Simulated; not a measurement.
# N_i (6-fold void) (−1) in a 72-atom cell of GaN (P6_3mc)

Aim: the structure, spin and electronic states of N_i (6-fold void) in GaN (P6_3mc) with charge −1. The model is a cell of 72 host atoms with 1 N put in.

Calculated with an electronic-structure code; plane-wave PAW DFT, r2SCAN and HSE06; relaxation and single points of a defect supercell at fixed charge in a uniform background.

## 1. The starting structure

The cell holds 73 atoms: 36 Ga and 37 N. Its edges and angles: a = 9.550 Å, b = 9.550 Å, c = 10.368 Å, α = 90.0°, β = 90.0°, γ = 120.0°. It derives from GaN (space group P6_3mc). Nearest the centre at fractional (0.721, 0.776, 0.344): N73 at 0.00 Å, N43 at 1.87 Å, Ga41 at 1.87 Å, N67 at 1.87 Å, Ga65 at 1.87 Å, Ga66 at 1.87 Å, N68 at 1.87 Å, N35 at 2.91 Å. The cell carries charge −1.

As a file:

```xyz
73
Lattice="9.5498 0.0000 0.0000 -4.7749 8.2704 0.0000 0.0000 0.0000 10.3677" Properties=species:S:1:pos:R:3 pbc="T T T"
Ga    1.5916    0.9189    2.5873
Ga    0.0000    1.8378    5.1792
N     1.5916    0.9189    4.5405
N     0.0000    1.8378    1.9486
Ga    1.5916    0.9189    7.7711
Ga    0.0000    1.8378   10.3630
N     1.5916    0.9189    9.7243
N     0.0000    1.8378    7.1324
Ga    0.0000    3.6757    2.5873
Ga   -1.5917    4.5947    5.1792
N     0.0000    3.6757    4.5405
N    -1.5917    4.5947    1.9486
Ga    0.0000    3.6757    7.7711
Ga   -1.5917    4.5947   10.3630
N     0.0000    3.6757    9.7243
N    -1.5917    4.5947    7.1324
Ga   -1.5917    6.4325    2.5873
Ga   -3.1833    7.3515    5.1792
N    -1.5917    6.4325    4.5405
N    -3.1833    7.3515    1.9486
Ga   -1.5917    6.4325    7.7711
Ga   -3.1833    7.3515   10.3630
N    -1.5917    6.4325    9.7243
N    -3.1833    7.3515    7.1324
Ga    4.7750    0.9189    2.5873
Ga    3.1832    1.8378    5.1792
N     4.7750    0.9189    4.5405
N     3.1832    1.8378    1.9486
Ga    4.7750    0.9189    7.7711
Ga    3.1832    1.8378   10.3630
N     4.7750    0.9189    9.7243
N     3.1832    1.8378    7.1324
Ga    3.1833    3.6757    2.5873
Ga    1.5916    4.5947    5.1792
N     3.1833    3.6757    4.5405
N     1.5916    4.5947    1.9486
Ga    3.1833    3.6757    7.7711
Ga    1.5916    4.5947   10.3630
N     3.1833    3.6757    9.7243
N     1.5916    4.5947    7.1324
Ga    1.5917    6.4325    2.5873
Ga    0.0000    7.3515    5.1792
N     1.5917    6.4325    4.5405
N     0.0000    7.3515    1.9486
Ga    1.5917    6.4325    7.7711
Ga    0.0000    7.3515   10.3630
N     1.5917    6.4325    9.7243
N     0.0000    7.3515    7.1324
Ga    7.9582    0.9189    2.5873
Ga    6.3666    1.8378    5.1792
N     7.9582    0.9189    4.5405
N     6.3666    1.8378    1.9486
Ga    7.9582    0.9189    7.7711
Ga    6.3666    1.8378   10.3630
N     7.9582    0.9189    9.7243
N     6.3666    1.8378    7.1324
Ga    6.3666    3.6757    2.5873
Ga    4.7749    4.5947    5.1792
N     6.3666    3.6757    4.5405
N     4.7749    4.5947    1.9486
Ga    6.3666    3.6757    7.7711
Ga    4.7749    4.5947   10.3630
N     6.3666    3.6757    9.7243
N     4.7749    4.5947    7.1324
Ga    4.7749    6.4325    2.5873
Ga    3.1833    7.3515    5.1792
N     4.7749    6.4325    4.5405
N     3.1833    7.3515    1.9486
Ga    4.7749    6.4325    7.7711
Ga    3.1833    7.3515   10.3630
N     4.7749    6.4325    9.7243
N     3.1833    7.3515    7.1324
N     3.1833    6.4138    3.5639
```

Screening for the image-charge correction: ε∞ = (5.83, 5.83, 6.02), ε0 = (10.10, 10.10, 11.19), computed on the host (DFPT, PBEsol).

The cell's shortest repeat is 9.5 Å.

## 2. Relaxation, r2SCAN

Random displacements of about 0.05 Å break the site symmetry at the start, so that the relaxation can reach a distorted minimum if there is one. Forces are taken at one point at (¼, ¼, ¼). The cell holds 1 electron more than the neutral one, with a uniform background that keeps it neutral on the whole.

Input file qm1.relax/input.yaml:

```yaml
crystal:
  lattice:
    - [3.18327261, 0.0, 0.0]
    - [-1.5916363, 2.75679494, 0.0]
    - [0.0, 0.0, 5.18383173]
  atoms:
    - { symbol: Ga, position: [0.666667, 0.333333, 0.499106] }
    - { symbol: Ga, position: [0.333333, 0.666667, 0.999106] }
    - { symbol: "N", position: [0.666667, 0.333333, 0.875894] }
    - { symbol: "N", position: [0.333333, 0.666667, 0.375894] }
  supercell: [3, 3, 2]
  defects:
    - { interstitial: { symbol: "N", position: [0.72109, 0.775513, 0.34375] } }
total_charge: -1
basis:
  ecutwfc: 500
  xc_grid: 2
hamiltonian:
  xc: r2scan
  pseudopotentials: { kind: paw, paw: { folder: soft_1 } }
kpoints:
  mp_grid: { grid: [1, 1, 1], shift: [0.25, 0.25, 0.25] }
scf:
  occupations: { method: fixed }
  max_iter: 100
output:
  forces: true
  charged_corrections:
    epsilon: [5.83, 5.83, 6.02]
    static_epsilon: [10.1, 10.1, 11.19]
    defect_position: [0.72109, 0.775513, 0.34375]
relax:
  f_tol: 0.02
  max_steps: 60
  random_displacement: { amplitude: 0.05, seed: 4262 }
checkpoint:
  write: "../qm1.relax.run"
  compress: false
  write_wavefunctions: true
  write_every: 100000
```

The run is started by

```sh
$ dft run input.yaml --threads 32 --pin off --max-ram 84787MiB --backend cuda --events-out ev --progress --plain --runs-dir out --max-vram 78GiB
```

Numbers of over 12 decimals in the logs are rounded to 6 here.

Output:

```text
[... repeated set-up lines and file paths are left out, and long positions are rounded to six places ...]
Engine: dft, aarch64-unknown-linux-gnu
Pseudopotentials: kind: paw
Pseudopotential: Ga, paw, valence charge 13, recommended cutoff 500 eV (meta_gga), soft_1/Ga.paw
Pseudopotential: N, paw, valence charge 5, recommended cutoff 500 eV (meta_gga), soft_1/N.paw
Functional definition: r2SCAN
  parameter k0 = 0.174
  parameter k1 = 0.065
  parameter a1 = 4.9479
  exchange = r2scan_x(k0 = k0, k1 = k1, a1 = a1)
  correlation = r2scan_c
[...]
Crystal: 73 atoms, lattice volume = 818.845 Å³
Basis set: ecut = 500 eV, 20899 PW (Γ), exchange–correlation on 144×144×160 points (8 copies of the dense FFT grid, shifted against one another)
Bands: 400, of which v1, the nominal top of the filled ones, is band 327 counted from 1 (326 counted from 0)
Symmetry: 1 space group operations
k-points: 1
Non-local potential: Ga, projectors of the file, l = 0: 2, l = 1: 2, l = 2: 3, l = 3: 1
Non-local potential: N, projectors of the file, l = 0: 2, l = 1: 2, l = 2: 1
PAW form: soft (Blöchl's): semilocal exchange-correlation on the pseudo side does not see the compensation charge
PAW frozen core: Ga, regenerated for the run's functional (the file was generated under x = pbe(κ = 0.804, μ = 0.219515), c = pbe(β = 0.066725))
PAW frozen core: N, regenerated for the run's functional (the file was generated under x = pbe(κ = 0.804, μ = 0.219515), c = pbe(β = 0.066725))
PAW one-centre angular grid: Ga, 590 points (default); XC on 160 Gauss nodes
PAW one-centre angular grid: N, 302 points (default); XC on 160 Gauss nodes
Initial density: superposition of atomic densities (chi_scale 0.1, normalization cell, long waves kept (reshape's long-wave potential 0.25 eV rms))
Initial wavefunctions: pseudopotential atomic-orbital guess
[...]
Functional: x = r2scan, c = r2scan; τ floored in thin density (d = 2e-4 eV/Å³)
SCF iter   1: F=—  HF=-150727.298175 eV  |Δ(HF+E_count)|=         —  Δρ=1.13e-1  dr2=8.53e1  dr2_τ=1.04e1  Hψ=1066
preconditioner: auto → Resta (q_TF=auto, 2.628 Å⁻¹)  ε∞=4.5  [insulator: Δε(μ)=0.374 eV  Ē_g=17.698 eV  n_scr=236 (ndim 8)  ℏωp=33.2 eV  f_vac=0.000  ε∞_Penn≈4.5]
SCF iter   2: F=—  HF=-150710.827917 eV  |Δ(HF+E_count)|=    1.65e1  Δρ=5.08e-2  dr2=1.18e1  dr2_τ=1.30e0  Hψ=770
[...]
SCF iter  10: F=-150712.349224 eV  HF=-150712.349227 eV  |Δ(HF+E_count)|=   6.53e-7  Δρ=2.71e-5  dr2=5.16e-6  dr2_τ=7.37e-7  Hψ=1061
SCF 1 converged in 10 iterations: F = -150712.349224 eV  dr2 = 5.16e-6
  greatest PAW one-centre occupation: 0.995 electrons in one spin orbital (limit 2), on the Ga atom at site 65 (counted from 0), in its partial waves of l = 2
relax step   1: F+E_penalty+E_count = -150712.34922413 eV  Δ(F+E_penalty+E_count) = +0.000e0 eV  max|allowed force component| = 5.313e0 eV/Å  Δτ_max = 0.0000 Å  (10 SCF iters, dr2 threshold 1.00e-5 eV, accepted)
[... the SCF cycles and remarks between the steps are left out from here to the last step ...]
relax step   2: F+E_penalty+E_count = -150716.09229212 eV  Δ(F+E_penalty+E_count) = -3.743e0 eV  max|allowed force component| = 3.922e0 eV/Å  Δτ_max = 0.1740 Å  (7 SCF iters, dr2 threshold 1.00e-4 eV, accepted)
relax step   3: F+E_penalty+E_count = -150717.64798212 eV  Δ(F+E_penalty+E_count) = -1.556e0 eV  max|allowed force component| = 2.172e0 eV/Å  Δτ_max = 0.1981 Å  (7 SCF iters, dr2 threshold 1.00e-4 eV, accepted)
relax step   4: F+E_penalty+E_count = -150718.51481779 eV  Δ(F+E_penalty+E_count) = -8.668e-1 eV  max|allowed force component| = 2.092e0 eV/Å  Δτ_max = 0.2000 Å  (6 SCF iters, dr2 threshold 1.00e-4 eV, accepted)
relax step   5: F+E_penalty+E_count = -150719.21097098 eV  Δ(F+E_penalty+E_count) = -6.962e-1 eV  max|allowed force component| = 1.374e0 eV/Å  Δτ_max = 0.1938 Å  (6 SCF iters, dr2 threshold 1.00e-4 eV, accepted)
relax step   6: F+E_penalty+E_count = -150719.77442708 eV  Δ(F+E_penalty+E_count) = -5.635e-1 eV  max|allowed force component| = 4.897e-1 eV/Å  Δτ_max = 0.2000 Å  (6 SCF iters, dr2 threshold 1.00e-4 eV, accepted)
relax step   7: F+E_penalty+E_count = -150719.93602237 eV  Δ(F+E_penalty+E_count) = -1.616e-1 eV  max|allowed force component| = 4.304e-1 eV/Å  Δτ_max = 0.2000 Å  (6 SCF iters, dr2 threshold 3.05e-5 eV, accepted)
relax step   8: F+E_penalty+E_count = -150719.98879592 eV  Δ(F+E_penalty+E_count) = -5.277e-2 eV  max|allowed force component| = 5.571e-1 eV/Å  Δτ_max = 0.2000 Å  (6 SCF iters, dr2 threshold 2.35e-5 eV, accepted)
relax step   9: F+E_penalty+E_count = -150720.00614557 eV  Δ(F+E_penalty+E_count) = -1.735e-2 eV  max|allowed force component| = 1.628e-1 eV/Å  Δτ_max = 0.0861 Å  (5 SCF iters, dr2 threshold 1.00e-4 eV, accepted)
relax step  10: F+E_penalty+E_count = -150720.00794674 eV  Δ(F+E_penalty+E_count) = -1.801e-3 eV  max|allowed force component| = 1.230e-1 eV/Å  Δτ_max = 0.0654 Å  (7 SCF iters, dr2 threshold 2.27e-6 eV, accepted)
relax step  11: F+E_penalty+E_count = -150720.01456376 eV  Δ(F+E_penalty+E_count) = -6.617e-3 eV  max|allowed force component| = 4.130e-2 eV/Å  Δτ_max = 0.0666 Å  (7 SCF iters, dr2 threshold 1.29e-6 eV, accepted)
[...]
SCF iter   1: F=—  HF=-150720.011595 eV  |Δ(HF+E_count)|=         —  Δρ=6.14e-4  dr2=1.09e-3  dr2_τ=4.01e-3  Hψ=904
[...]
SCF iter   6: F=-150720.014848 eV  HF=-150720.014848 eV  |Δ(HF+E_count)|=   1.52e-7  Δρ=2.72e-6  dr2=5.25e-8  dr2_τ=5.06e-9  Hψ=1385
SCF 12 converged in 6 iterations: F = -150720.014848 eV  dr2 = 5.25e-8
relax step  12: F+E_penalty+E_count = -150720.01484822 eV  Δ(F+E_penalty+E_count) = -2.845e-4 eV  max|allowed force component| = 9.810e-3 eV/Å  Δτ_max = 0.0077 Å  (6 SCF iters, accepted)
[...]
NSCF: frozen V_eff on 1 k-points
the band table was solved once a step of the walk had ended and its energy, with any forces and stress, was formed, with the checks that follow a solve (1900 applications of the Hamiltonian). They found nothing against the state; [...]
[...]
iter 1 solved again at ethr=8.06e-12 eV; its pass at ethr=3.10e-3 eV (dr2=5.27e-8 eV) is discarded
SCF iter   1: F=—  HF=-150720.014848 eV  |Δ(HF+E_count)|=         —  Δρ=2.72e-6  dr2=5.25e-8  dr2_τ=5.06e-9  Hψ=1436
[...]
SCF iter   2: F=-150720.014848 eV  HF=-150720.014848 eV  |Δ(HF+E_count)|=   1.16e-8  Δρ=1.06e-6  dr2=1.00e-8  dr2_τ=8.78e-10  Hψ=1305
SCF 13 converged in 2 iterations: F = -150720.014848 eV  dr2 = 1.00e-8
[...]
NSCF: frozen V_eff on 1 k-points
the band table was solved once a step of the walk had ended and its energy, with any forces and stress, was formed, with the checks that follow a solve (1473 applications of the Hamiltonian). They found nothing against the state; [...]
SCF converged after 2 iterations
Free energy (F): -150720.014848 eV
Harris-Foulkes:  -150720.014848 eV  (|F-HF|=4.10e-9)
Internal energy: -150720.014848 eV  (E = F + TS)
E sigma→0 (E₀):  -150720.014848 eV
Fermi energy:    11.307792 eV
--- Per-component energies (eV) ---
  E_band       = -467.545481
  E_kinetic    = 8821.172052
  E_local      = -51066.958842  (includes V_loc(G=0)·N_el)
  E_nonlocal   = -1870.700105
  E_hartree    = 32408.310564
  E_xc         = -4246.487207
  E_vxc        = -5148.030367  (∫ρ·V_xc dr)
  E_paw        = -77223.908547  (= ΣΔE_a)
  E_vpaw       = -16300.510240  (= ΣTr[D̂ρ^β])
  E_aug_tail   = 0.000925  (compensation charges beyond the density's cutoff)
  E_vtau       = 280.860824  (kinetic-family band-sum trace: ∫τ·v_τ [+ j·A + Jᵃ·Aᵃ] dr)
  E_ewald      = -57516.839437
  E_core_change = -24.604250  (= ΣΔE_core)
  E_smearing   = -0.000000  (= −TS)
  E_closure    = -0.000000  (closes the sum)
  E_deformation_potential = -18.227233  (in the stress; not in F)
  Σ components = -150720.014848   (vs F -150720.014848, Δ=0.00e0)
--- Forces (eV/Å), atoms counted from 1 ---
  atom   1  Ga    -0.00003107     0.00095458    -0.00050087
  atom   2  Ga    -0.00040857    -0.00187706    -0.00041107
  [... 4 atoms left out ...]
  [... 67 more lines of this table ...]
  max |Σ_I F_I| component: 3.07e-3 eV/Å
--- Charged-cell corrections in eV (Makov–Payne, q = -1.000 e, ε = [10.100, 10.100, 11.190]) ---
  F (periodic)     = -150720.014848  (uncorrected; the corrections below are reported, never added to it)
  E_corr1          = +0.209877  (monopole, q²α_M/2ε̄L, of the cell on which ε is isotropic)
  F Makov-Payne    = -150719.804971  (F + E_corr1; no measured alignment; for a localised charge, not one spread in a band: unchecked)
  no potential alignment in this run, which stands beside a crystal: run the host's input off dft write-host-input, and read the two finished runs by dft place-levels (neither reads a slab, a wire or a sheet, whose cell leaves a vacuum)
--- Band table (eV) ---
  k-point 0: bands = ["-8.3496", "-7.0954", "-6.9196", "-6.8371", "-6.7884", "-6.6719", "-6.5859", "-6.4956", "-6.4801", "-6.4525", [... rest cut ...]
--- Relaxed structure (12 steps of the walk, 12 accepted, 0 SCFs on fresh bases) ---
  F+E_penalty+E_count = -150720.01484822 eV   max|allowed force component| = 9.810e-3 eV/Å
  atoms:
    - { symbol: Ga, position: [0.218900, 0.108420, 0.251030] }
    - { symbol: Ga, position: [0.109089, 0.219644, 0.499623] }
    [... 4 atoms left out ...]
  [... 67 more lines of this table ...]
```

Wall time 9.8 s (1 × NVIDIA GB200 with 32 threads of Arm Neoverse V2, shared host); peak memory 1.7 GiB; 38 s of CPU time.

Step by step:

```tsv
step	energy less that of the first step (eV)	largest force component (eV/Å)
1	0.0000	5.3130
2	-3.7431	3.9225
3	-5.2988	2.1717
4	-6.1656	2.0919
5	-6.8617	1.3739
6	-7.4252	0.4897
7	-7.5868	0.4304
8	-7.6396	0.5571
9	-7.6569	0.1628
10	-7.6587	0.1230
11	-7.6653	0.0413
12	-7.6656	0.0098
```

The atoms that moved most (Å, from the sites as typed, ahead of the random displacement, the mean shift of all atoms taken out):

```tsv
atom	dx	dy	dz	length
N73	0.031	0.527	-0.854	1.004
N68	-0.129	0.508	-0.370	0.641
Ga66	0.001	-0.039	-0.260	0.263
Ga65	0.140	-0.148	0.146	0.251
Ga41	-0.100	-0.140	0.136	0.219
N67	0.107	-0.088	0.147	0.202
N43	-0.111	-0.080	0.141	0.197
Ga49	-0.009	0.195	-0.019	0.196
```

The largest force component ends at 0.0098 eV/Å, within the tolerance of 0.02 eV/Å. The energy fell by 7.67 eV, counted from the randomly displaced start.

Neighbours of N73 at the end:

```tsv
atom	distance (Å)
N68	1.466
Ga65	1.823
Ga41	1.840
Ga66	2.240
Ga49	2.448
N67	2.654
N43	2.691
Ga70	2.912
N51	2.924
```

Among the atoms that came to bonding distance: N68–N73 1.47 Å (from 1.87).

## 3. Levels and charges at this geometry

Defect states can disperse in a cell of this size, so the energy is taken again at a 2×2×2 shifted mesh, on the relaxed structure. This run also reports how far each state near the gap is spread.

The sampling is now a 2×2×2 shifted mesh.

Input file qm1.semi/input.yaml:

```yaml
crystal:
  checkpoint: "../qm1.relax.run"
  host: checkpoint
total_charge: -1
basis:
  ecutwfc: 500
  xc_grid: 2
hamiltonian:
  xc: r2scan
  pseudopotentials: { kind: paw, paw: { folder: soft_1 } }
kpoints:
  mp_grid: { grid: [2, 2, 2], shift: [0.5, 0.5, 0.5] }
scf:
  occupations: { method: fixed }
  max_iter: 100
output:
  forces: true
  charged_corrections:
    epsilon: [5.83, 5.83, 6.02]
    static_epsilon: [10.1, 10.1, 11.19]
    defect_position: [0.72109, 0.775513, 0.34375]
  eigenvalues: true
  eigenstates: { localisation: true }
checkpoint:
  read: "../qm1.relax.run"
  write: "../qm1.semi.run"
  compress: false
  write_wavefunctions: false
  write_every: 100000
```

Output:

```text
[...]
crystal.checkpoint: the structure is that of <dir>, a `relax` run, at its step 12: its result, under r2scan at a charge of -1 e; 73 atoms read, 0 with a starting moment; crystal.structure_sha256 for this input is
[...]
device memory: the entry about to start is reckoned to put 14.7 GiB on a device that reports 160.7 GiB free (of which the cap on the GPU budget leaves the run 78.0 GiB)
GPU FFT provider: cuFFT
GPU libraries: cuBLAS 13.8.1, cuFFT 12.4.0, cuSOLVER 12.3.2
GPU matrix products: emulated (plane waves: as basis.precision tells), large ones in fixed point in workspaces of 1.00 GiB
Crystal: 73 atoms, lattice volume = 818.845 Å³
Basis set: ecut = 500 eV, 20899 PW (Γ), exchange–correlation on 144×144×160 points (8 copies of the dense FFT grid, shifted against one another)
Bands: 400, of which v1, the nominal top of the filled ones, is band 327 counted from 1 (326 counted from 0)
Symmetry: 1 space group operations
[...]
k-points: 4 of 8 (time reversal used)
[...]
Stability of the state it starts from, as read at its close in the unpolarized treatment: not read negative (Ritz values of 1 − χ₀K, real part plus size of imaginary part, from 1.0 to 1.3, by its mixing steps under no symmetry)
[...]
GPU buffer pool allocated for 414720 grid points (all kernels)
GPU transforms: local potential: pruned to the plane-wave sphere, on 72×72×75; band sums: pruned to the plane-wave sphere, on 72×72×80
[...]
SCF iter   7: F=-150718.589820 eV  HF=-150718.589820 eV  |Δ(HF+E_count)|=   4.90e-8  Δρ=3.00e-6  dr2=6.05e-8  dr2_τ=8.10e-9  Hψ=8477
SCF 1 converged in 7 iterations: F = -150718.589820 eV  dr2 = 6.05e-8
[...]
SCF converged after 7 iterations
Free energy (F): -150718.589820 eV
[...]
Internal energy: -150718.589820 eV  (E = F + TS)
E sigma→0 (E₀):  -150718.589820 eV
Fermi energy:    11.289509 eV
[...]
--- Forces (eV/Å), atoms counted from 1 ---
  atom   1  Ga    -0.00343810     0.01106088     0.00176536
  atom   2  Ga     0.00964476     0.01118553     0.00052059
  [... 4 atoms left out ...]
  [... 67 more lines of this table ...]
  max |Σ_I F_I| component: 2.97e-3 eV/Å
[...]
F Makov-Payne    = n/a  (the rows are of the electrons' constant alone; dft place-levels tells what screens the charge)
[...]
--- Band table (eV) ---
[...]
```

Elapsed: 3.2 s, on 1 × NVIDIA GB200 with 32 threads; peak memory 1.7 GiB; 26 s of CPU time.

The column dr2 measures how far the density is from self-consistency, as an energy; F and HF (Harris–Foulkes) agree once it is small.

Under r2SCAN at a 2×2×2 shifted mesh the largest force component on this structure is 0.19 eV/Å, so it isn't at rest in these settings.

States next to the filling edge at the first k-point, on the run's own zero (eigenstates.tsv). The participation number counts the atoms that a state is spread over, of 73; bands count from 0.

```tsv
spin	band	energy (eV)	occupation	participation	largest share on	share
both	321	8.947	2.00	44.6	N72	0.04
both	322	9.012	2.00	37.9	N55	0.06
both	323	9.190	2.00	44.4	N72	0.06
both	324	9.223	2.00	46.5	N72	0.04
both	325	10.862	2.00	4.8	N73	0.40
both	326	11.287	2.00	3.6	N68	0.49
both	327	13.427	0.00	68.8	N12	0.02
both	328	14.166	0.00	61.3	N20	0.03
both	329	14.217	0.00	61.0	N72	0.03
both	330	14.464	0.00	66.4	Ga65	0.03
both	331	14.521	0.00	63.8	Ga26	0.02
```

Under r2SCAN at the first k-point of a 2×2×2 shifted mesh, the highest filled state is spread over 4 of 73 atoms, and the lowest empty one, 2.14 eV above it, is spread over 69 of 73 atoms.

[end of part 1 of 2]

[Logs are printed without paths, hosts, clocks, repeated set-up lines and the standing remarks that a program may print on its own settings, such as how far it seeks lower states.]

[Hosts, paths, dates, database ids (printed as entryN), source tags and the programs' standing remarks are cut or masked in the printed files.]

[A defect's name tells the site on which it was built; relaxed atoms can leave that site.]

[For some hosts the program warned that the k-mesh of the response run may be too coarse for force constants and the static dielectric constant; such warnings are not shown here.]
